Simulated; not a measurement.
**K2NiO2: the g tensor from first principles**

Aim: the g tensor that the resonance of K2NiO2 should show and the anisotropy of its spins, with the hyperfine coupling at the magnetic ion.

Calculated with an electronic-structure code; DFT, PBE+U, plane-wave PAW, PAW set soft_2, collinear spin, scalar-relativistic.

**1. Starting point**

It takes space group I4/mmm (No. 139, tetragonal). Conventional cell: a = 3.953 Å, b = 3.953 Å, c = 12.838 Å, α = 90.00°, β = 90.00°, γ = 90.00°. Nearest to Ni lie 2 O at 1.69 Å. Nearest to K lie 5 O at 2.71 to 2.81 Å. Nearest to O lie 1 Ni at 1.69 Å and 5 K at 2.71 to 2.81 Å. Farther neighbours and most contacts between anions are not listed.

The structure is an entry of the Crystallography Open Database.

The primitive cell that is run holds one Ni ion, whose images are parallel to it.

**2. Ground state and spin-orbit pass**

One collinear run gives the spin density, also at the nuclei; a second pass then couples the two spin channels by spin-orbit coupling for several directions of the moment, which gives orbital moments and direction energies. U = 5 eV on Ni is meant to offset the tendency of semilocal functionals to spread the spin.

Input file input.yaml:

```yaml
crystal:
  lattice:
    - [-1.9764, 1.9764, 6.4192]
    - [1.9764, -1.9764, 6.4192]
    - [1.9764, 1.9764, -6.4192]
  atoms:
    - { symbol: Ni, position: [0.0, 0.0, 0.0], spin: 2.0 }
    - { symbol: K, position: [0.3426, 0.3426, 0.0] }
    - { symbol: K, position: [0.6574, 0.6574, 0.0] }
    - { symbol: O, position: [0.1314, 0.1314, 0.0] }
    - { symbol: O, position: [0.8686, 0.8686, 0.0] }
magnetization:
  spin_polarized: true
kpoints:
  mp_grid: { grid: [6, 6, 6] }
scf:
  lower_state_search: "off"
  occupations: { method: fermi_dirac, width: 0.01 }
hamiltonian:
  xc: pbe
  hubbard: [{ species: Ni, l: d, u_eff: 5 }]
output:
  efg:
    contact_densities: true
    quadrupole_moments_barn: { Ni: 0.162, K: 0.0603, O: -0.02558 }
  forces: true
  eigenstates:
    nscf_kmesh: { grid: [6, 6, 6] }
    top_band: c54
    magnetocrystalline_anisotropy:
      directions:
# [... lines on directions and stored grids left out ...]
```

Launch:

```sh
$ dft run input.yaml --threads 2 --pin off --max-ram 5120MiB --backend cpu --events-out ev --progress --plain --runs-dir out
```

Numbers of over 12 decimals in the logs are rounded to 6 here.

Log:

```text
basis.fft_grid_basis auto: the FFT boxes are laid along the combinations [[1, -1, 0], [0, 1, 0], [1, 0, 1]] of the cell's own vectors, 5.590, 7.001 and 3.953 Å long. The dense box has 40×48×27 points. Along the cell's own vectors, as sized, it would have 48×48×48, 2.13 times as many. Of the 16 symmetry operations that the crystal satisfies within crystal.symmetry.tolerance (time reversal apart; of a slab, those that  [...]
[...]
Engine: dft, x86_64-unknown-linux-gnu
Pseudopotentials: kind: paw
Pseudopotential: Ni, paw, valence charge 18, recommended cutoff 420 eV (normal), Ni.paw
Pseudopotential: K, paw, valence charge 9, recommended cutoff 420 eV (normal), K.paw
Pseudopotential: O, paw, valence charge 6, recommended cutoff 420 eV (normal), O.paw
Functional definition: PBE
  parameter kappa = 0.804
  parameter beta = 0.066725
  exchange = pbe_x(kappa = kappa, mu = beta*pi^2/3)
  correlation = pbe_c(beta = beta)
Crystal: 5 atoms, lattice volume = 100.298 Å³
Basis set: ecut = 420 eV, 1977 PW (Γ), FFT grids on a1−a2, a2, a1+a3, exchange–correlation on 80×96×54 points (8 copies of the dense FFT grid, shifted against one another)
Bands: 30, of which v1, the nominal top of the filled ones, is band 24 counted from 1 (23 counted from 0)
Symmetry: 16 space group operations
Space group: I4/mmm (ITA 139), of the structure as read, at distance tolerance 4.6e-5 Å
Magnetic group: BNS 139.531 (UNI 1191), of the structure as read, at distance tolerance 4.6e-5 Å
k-points: 30 of 216
Non-local potential: Ni, projectors of the file, l = 0: 3, l = 1: 2, l = 2: 3, l = 3: 1
Non-local potential: K, projectors of the file, l = 0: 3, l = 1: 2, l = 2: 2
Non-local potential: O, projectors of the file, l = 0: 2, l = 1: 2, l = 2: 1
PAW form: soft (Blöchl's): semilocal exchange-correlation on the pseudo side does not see the compensation charge
PAW one-centre angular grid: Ni, 590 points (default); XC on 64 Gauss nodes
PAW one-centre angular grid: K, 110 points (default); XC on 64 Gauss nodes
PAW one-centre angular grid: O, 110 points (default); XC on 64 Gauss nodes
Initial density: superposition of atomic densities (chi_scale 0.1, normalization cell, long waves kept (reshape's long-wave potential 0.05 eV rms))
Starting moments: Σ|m| = 2 μB on 1 of 5 sites
Initial wavefunctions: pseudopotential atomic-orbital guess
Functional: x = pbe(κ = 0.804, μ = 0.219515), c = pbe(β = 0.066725)
SCF iter   1: F=—  HF=-10049.574766 eV  |F-HF|=—  |Δ(HF+E_count)|=         —  Δρ=9.86e-2 (↑2.94e-2 ↓9.86e-2)  dr2=1.04e1  dr2_m=1.84e0  M=2.000 μB ∫|m|=2.196 μB  β_m=0.30  ethr=3.10e-3  ⟨swp⟩=9.2  Hψ=8610  notcnv=0
preconditioner: auto → Resta (q_TF=auto, 2.413 Å⁻¹)  ε∞=4.1  [insulator: Δε(μ)=0.101 eV  Ē_g=12.546 eV  σ=0.010 eV  W_gap=0.99  n_scr=24 (ndim 8)  ℏωp=22.2 eV  f_vac=0.000  D(μ)=0.05/eV (n_scr^D=0)  ε∞_Penn≈4.1]
spin=Collinear: Resta preconditioning applied to the charge; magnetization (m = ρ↑ − ρ↓) channel mixes plain (no charge-response kernel on spin).
SCF iter   2: F=—  HF=-10048.917257 eV  |F-HF|=—  |Δ(HF+E_count)|=   6.58e-1  Δρ=4.98e-2 (↑3.85e-2 ↓4.98e-2)  dr2=4.33e0  dr2_m=4.08e-1  M=2.000 μB ∫|m|=2.332 μB  β_m=0.30  ethr=3.10e-3  ⟨swp⟩=3.0  Hψ=4203  notcnv=0  defer=76
SCF iter   3: F=—  HF=-10048.852401 eV  |F-HF|=—  |Δ(HF+E_count)|=   6.49e-2  Δρ=3.47e-2 (↑1.84e-2 ↓3.47e-2)  dr2=8.81e-1  dr2_m=3.95e-1  M=2.000 μB ∫|m|=2.261 μB  β_m=0.30  ethr=3.10e-3  ⟨swp⟩=2.9  Hψ=3300  notcnv=0  defer=70
Mixer restart at iter 3: flushing history
spin-set hold released at iteration 3 (the charge has settled, or the pull on large starting moments outlasts its swing): the magnetisation degrees of freedom join the quasi-Newton model from the next iteration; the mixer history was flushed
SCF iter   4: F=—  HF=-10048.955129 eV  |F-HF|=—  |Δ(HF+E_count)|=   1.03e-1  Δρ=2.32e-2 (↑1.48e-2 ↓2.32e-2)  dr2=5.17e-1  dr2_m=1.84e-1  M=2.000 μB ∫|m|=2.250 μB  β_m=0.65  ethr=1.84e-3  ⟨swp⟩=2.0  Hψ=2561  notcnv=0  defer=74
SCF iter   5: F=—  HF=-10049.306431 eV  |F-HF|=—  |Δ(HF+E_count)|=   3.51e-1  Δρ=3.29e-2 (↑1.07e-2 ↓3.29e-2)  dr2=1.36e0  dr2_m=1.23e-1  M=2.000 μB ∫|m|=2.206 μB  β_m=0.46  ethr=1.08e-3  ⟨swp⟩=3.9  Hψ=3758  notcnv=0  defer=74
SCF iter   6: F=—  HF=-10049.130464 eV  |F-HF|=—  |Δ(HF+E_count)|=   1.76e-1  Δρ=3.32e-3 (↑2.26e-3 ↓3.32e-3)  dr2=2.42e-2  dr2_m=9.91e-4  M=2.000 μB ∫|m|=2.218 μB  β_m=0.62  ethr=1.08e-3  ⟨swp⟩=2.7  Hψ=3343  notcnv=0  defer=80
SCF iter   7: F=—  HF=-10049.139924 eV  |F-HF|=—  |Δ(HF+E_count)|=   9.46e-3  Δρ=1.28e-3 (↑1.13e-3 ↓1.28e-3)  dr2=7.30e-3  dr2_m=9.19e-5  M=2.000 μB ∫|m|=2.207 μB  β_m=0.60  ethr=5.04e-5  ⟨swp⟩=3.2  Hψ=3174  notcnv=0  defer=80
SCF iter   8: F=—  HF=-10049.141329 eV  |F-HF|=—  |Δ(HF+E_count)|=   1.41e-3  Δρ=4.01e-4 (↑4.01e-4 ↓3.84e-4)  dr2=4.60e-4  dr2_m=4.95e-5  M=2.000 μB ∫|m|=2.203 μB  β_m=0.77  ethr=1.52e-5  ⟨swp⟩=2.9  Hψ=2698  notcnv=0  defer=80
SCF iter   9: F=—  HF=-10049.141971 eV  |F-HF|=—  |Δ(HF+E_count)|=   6.42e-4  Δρ=7.39e-4 (↑2.02e-4 ↓7.39e-4)  dr2=7.44e-4  dr2_m=7.54e-5  M=2.000 μB ∫|m|=2.201 μB  β_m=0.77  ethr=9.59e-7  ⟨swp⟩=2.1  Hψ=3375  notcnv=0  defer=80
SCF iter  10: F=—  HF=-10049.142006 eV  |F-HF|=—  |Δ(HF+E_count)|=   3.49e-5  Δρ=4.86e-5 (↑4.52e-5 ↓4.86e-5)  dr2=6.18e-6  dr2_m=6.59e-7  M=2.000 μB ∫|m|=2.201 μB  β_m=0.88  ethr=9.59e-7  ⟨swp⟩=2.0  Hψ=2600  notcnv=0  defer=80
SCF iter  11: F=—  HF=-10049.142015 eV  |F-HF|=—  |Δ(HF+E_count)|=   9.00e-6  Δρ=5.09e-5 (↑1.13e-5 ↓5.09e-5)  dr2=2.83e-6  dr2_m=4.04e-7  M=2.000 μB ∫|m|=2.201 μB  β_m=0.92  ethr=1.29e-8  ⟨swp⟩=2.2  Hψ=2723  notcnv=0  defer=80
SCF iter  12: F=—  HF=-10049.142015 eV  |F-HF|=—  |Δ(HF+E_count)|=   1.70e-8  Δρ=1.15e-5 (↑3.32e-6 ↓1.15e-5)  dr2=1.77e-7  dr2_m=2.66e-8  M=2.000 μB ∫|m|=2.201 μB  β_m=0.96  ethr=5.89e-9  ⟨swp⟩=2.0  Hψ=1998  notcnv=0  defer=80
iter 13 met the thresholds in force, and the SCF goes on: an eigenvalue changes by 0.12 meV, over its tolerance of 0.06 meV (output.eigenvalues, Limitations)
SCF iter  13: F=-10049.142015 eV  HF=-10049.142015 eV  |F-HF|=3.02e-9  |Δ(HF+E_count)|=   5.76e-8  Δρ=1.60e-6 (↑1.60e-6 ↓1.39e-6)  dr2=5.26e-9  dr2_m=6.44e-10  M=2.000 μB ∫|m|=2.201 μB  β_m=0.92  ethr=2.08e-10  ⟨swp⟩=14.7  Hψ=12430  notcnv=0
iter 14 met the thresholds in force, and the SCF goes on: an eigenvalue changes by 0.19 meV, over its tolerance of 0.07 meV (output.eigenvalues, Limitations)
SCF iter  14: F=-10049.142015 eV  HF=-10049.142015 eV  |F-HF|=2.23e-9  |Δ(HF+E_count)|=   5.18e-9  Δρ=1.57e-6 (↑4.76e-7 ↓1.57e-6)  dr2=3.48e-9  dr2_m=3.43e-10  M=2.000 μB ∫|m|=2.201 μB  β_m=1.00  ethr=1.10e-11  ⟨swp⟩=4.9  Hψ=9538  notcnv=0
Mixer restart at iter 14: flushing history
SCF iter  15: F=-10049.142015 eV  HF=-10049.142015 eV  |F-HF|=1.04e-7  |Δ(HF+E_count)|=   1.43e-8  Δρ=8.25e-6 (↑3.09e-6 ↓8.25e-6)  dr2=1.10e-7  dr2_m=6.52e-9  M=2.000 μB ∫|m|=2.201 μB  β_m=1.00  ethr=7.24e-12  ⟨swp⟩=2.0  Hψ=3160  notcnv=0  κ⁻¹=1.0e0(r=1)
SCF iter  16: F=-10049.142015 eV  HF=-10049.142015 eV  |F-HF|=1.30e-9  |Δ(HF+E_count)|=   1.40e-8  Δρ=9.92e-7 (↑3.42e-7 ↓9.92e-7)  dr2=1.40e-9  dr2_m=1.04e-10  M=2.000 μB ∫|m|=2.201 μB  ethr=7.24e-12  ⟨swp⟩=5.0  Hψ=9843  notcnv=0
SCF 1 converged in 16 iterations: F = -10049.142015 eV  dr2 = 1.40e-9
  greatest PAW one-centre occupation: 1.001 electrons in one spin orbital (limit 2), on the Ni atom at site 0 (counted from 0), in its partial waves of l = 1
NSCF: frozen V_eff on 30 k-points
Magnetocrystalline anisotropy: 0 of 30 k-points coupled
Magnetocrystalline anisotropy: 30 of 30 k-points coupled
SCF converged after 16 iterations
an eigenvalue changed by more than its tolerance at an iteration that met the thresholds in force, so the SCF went on 2 times, its first undamped step at iteration 14: the last check found none over its tolerance
Magnetization: 2.0000 μB (25.0000 up, 23.0000 down)
Absolute magnetization: 2.1999 μB (∫|ρ↑−ρ↓|, with the PAW one-centre terms)
Spin contamination: 0.0080 ħ² per cell (⟨S²⟩ above its minimum at these occupations)
Per-site moments (μB) at R_I (Å): [(1.323611, 0.695873), (0.00276489, 1.118481), (0.00276489, 1.118481408), (0.231563, 0.695873376), (0.231563, 0.695873)]
Free energy (F): -10049.142015 eV
Harris-Foulkes:  -10049.142015 eV  (|F-HF|=1.30e-9)
Internal energy: -10049.142015 eV  (E = F + TS)
E sigma→0 (E₀):  -10049.142015 eV
Fermi energy:    5.275386 eV
[...]
--- Forces (eV/Å), atoms counted from 1 ---
  atom   1  Ni     0.00000000     0.00000000    -0.00000000
  atom   2  K     -0.00000000    -0.00000000     0.05549876
  atom   3  K      0.00000000     0.00000000    -0.05549876
  atom   4  O      0.00000000    -0.00000000     1.03539101
  atom   5  O      0.00000000     0.00000000    -1.03539101
  max |Σ_I F_I| component: 5.42e-19 eV/Å
--- PAW observables at the nuclei: V_zz in 10²¹ V/m², potentials from the cell's mean, atoms counted from 1 ---
  atom   1  Ni V_zz =    +1.899350   η = 0.0000   by run symmetry: allowed   C_q = +7.4400 MHz
            electrostatic potential = -3563.005387 V   contact ρ = 130422.108231 e/Å³   contact ρ_s (e/Å³): all electrons -2.319909, valence +1.806445
  atom   2  K  V_zz =    +1.405633   η = 0.0000   by run symmetry: allowed   C_q = +2.0495 MHz
            electrostatic potential = -2064.486358 V   contact ρ = 34767.399510 e/Å³   contact ρ_s (e/Å³): all electrons +0.018796, valence +0.020236
  atom   3  K  V_zz =    +1.405633   η = 0.0000   by run symmetry: allowed   C_q = +2.0495 MHz
            electrostatic potential = -2064.486358 V   contact ρ = 34767.399510 e/Å³   contact ρ_s (e/Å³): all electrons +0.018796, valence +0.020236
  atom   4  O  V_zz =    -0.077609   η = 0.0000   by run symmetry: allowed   C_q = +0.0480 MHz
            electrostatic potential = -620.236533 V   contact ρ = 2158.174331 e/Å³   contact ρ_s (e/Å³): all electrons +0.118188, valence +0.529021
  atom   5  O  V_zz =    -0.077609   η = 0.0000   by run symmetry: allowed   C_q = +0.0480 MHz
            electrostatic potential = -620.236533 V   contact ρ = 2158.174331 e/Å³   contact ρ_s (e/Å³): all electrons +0.118188, valence +0.529021
--- Band table (eV; the first three rows and the last of 60) ---
[...]
Occupation matrices written to <dir>
```

Wall time 21 s (2 threads of AMD EPYC 9R45, shared host); peak memory 0.69 GiB; 42 s of CPU time.

The cell carries 2.00 μB, S = 1 on each ion. Ni (atom 1) has 2 O at 1.69 Å round it and 1.32 μB in its sphere.

From the anisotropy table, summed over the spheres:

```
direction  energy (meV)  orbital moment (μB)  on atom 1 (μB)
  [1 0 0]        0.0000               0.1784          0.1742
  [0 1 0]        0.0000               0.1784          0.1742
  [0 0 1]        1.4404               0.0084          0.0176
  [1 1 0]        0.0000               0.1784          0.1742
  [1 0 1]        0.7199               0.0934          0.0959
  [0 1 1]        0.7199               0.0934          0.0959
  [1 1 1]        0.4799               0.1218          0.1220
```

With g(n) = 2.0023 + L(n)/S, L and S summed over the cell's ions (S = 1), fitted to a symmetric tensor and averaged over the point group, the principal values are:

```
     g  axis x  axis y  axis z
2.0107    0.00    0.00    1.00
2.1807    0.00    1.00    0.00
2.1807    1.00    0.00    0.00
```

The direction energies per ion, fitted to a tensor and divided by S(S − 1/2), give D = +23.2 cm⁻¹ (+697 GHz).

Isotropic hyperfine couplings from the spin density at the nuclei:

```
atom  nucleus  atoms with this value  A_iso (MHz)
   1     ⁶¹Ni                      1         68.7
   4      ¹⁷O                      2         -5.3
   2      ³⁹K                      2          0.3
```

The ion's own value rests on core polarisation and comes out too small in this program at this level.

**3. Cost against result**

No level is known beforehand to be right for these quantities, so the functional, U and numerical settings are varied. All functionals run on PAW datasets made for PBE.

Times are on 2 threads of AMD EPYC 9R45, shared host.

```
                         run   mesh  time  moment (μB)      g₁      g₂      g₃  D (MHz)  A_iso ⁶¹Ni (MHz)  A_iso ¹⁷O (MHz)
               PBE+U Ni 5 eV  6×6×6  21 s         2.00  2.0107  2.1807  2.1807    7.0e5              68.7             -5.3
                         PBE  6×6×6  19 s         2.00  2.0081  2.1192  2.1192    7.9e5              65.6             -6.2
               PBE+U Ni 7 eV  6×6×6  20 s         2.00  2.0119  2.2135  2.2135    6.8e5              67.8             -4.5
                      r2SCAN  6×6×6  14 s         2.00  2.0065  2.0910  2.0910    5.0e5              66.7            -16.3
PBE+U Ni 5 eV, cutoff 750 eV  6×6×6  26 s         2.00  2.0106  2.1802  2.1802    6.9e5              68.8             -5.3
```

**4. Summary of results**

```
spin                : S = 1 on Ni (as for Ni²⁺ d⁸), 2 O at 1.69 Å
g                   : ⊥ 2.1807, ∥ 2.0107
D                   : +23.2 cm⁻¹ (+697 GHz)
A_iso on Ni, atom 1 : 68.7 MHz (⁶¹Ni)
A_iso on O, atom 4  : -5.3 MHz (¹⁷O), unsettled: -16.3 to -4.5 over the runs
A_iso on K, atom 2  : 0.3 MHz (³⁹K), unsettled: -0.8 to 0.3 over the runs
```

As a paramagnet of local spins, K2NiO2 has S = 1 on each ion and g = ⊥ 2.1807, ∥ 2.0107, with D = +23.2 cm⁻¹ (+697 GHz) (PBE+U Ni 5 eV); the run puts the contact coupling on Ni at 69 MHz. The shift is positive: in a shell more than half full the orbital moment adds to the spin. D > 0: the spin prefers the plane across the main axis. The mean g shift is +0.080 at U = 0 eV, +0.122 at U = 5 eV and +0.144 at U = 7 eV. The run with cutoff 750 eV moves g by 0.0006. Over the levels the principal g values move by up to 0.1225. Over the levels whose D holds up it spans +16.6 cm⁻¹ (+497 GHz) to +26.2 cm⁻¹ (+787 GHz). Forces of up to 1.0 eV/Å remain on the given positions, so the site's shape, and with it g and the couplings, may be off. Orbital moments are counted in the atomic spheres alone, and such calculations usually give late ions like this one too small a g shift. The contact coupling of a d ion comes from core polarisation, which the runs underestimate, at times by more than half, by the functional and perhaps by the program's treatment of the core; the orbital part of the hyperfine coupling isn't included. The parallel pattern is a device, not a claim about the crystal's order. In it the couplings also hold the fields sent by neighbouring ions, which cancel in part in other patterns, so they aren't those of a dilute ion. In a concentrated magnet the direction energies also hold anisotropic exchange.

[Logs are printed without paths, hosts, clocks, repeated set-up lines and the standing remarks that a program may print on its own settings, such as how far it seeks lower states.]

[Hosts, paths, dates, database ids (printed as entryN), source tags and the programs' standing remarks are cut or masked in the printed files.]

[A later check with an all-electron program, on Mn²⁺ in one crystal, gave about the same coupling, so for Mn the shortfall against experiment is probably not the program's treatment of the core; other ions were not checked so.]
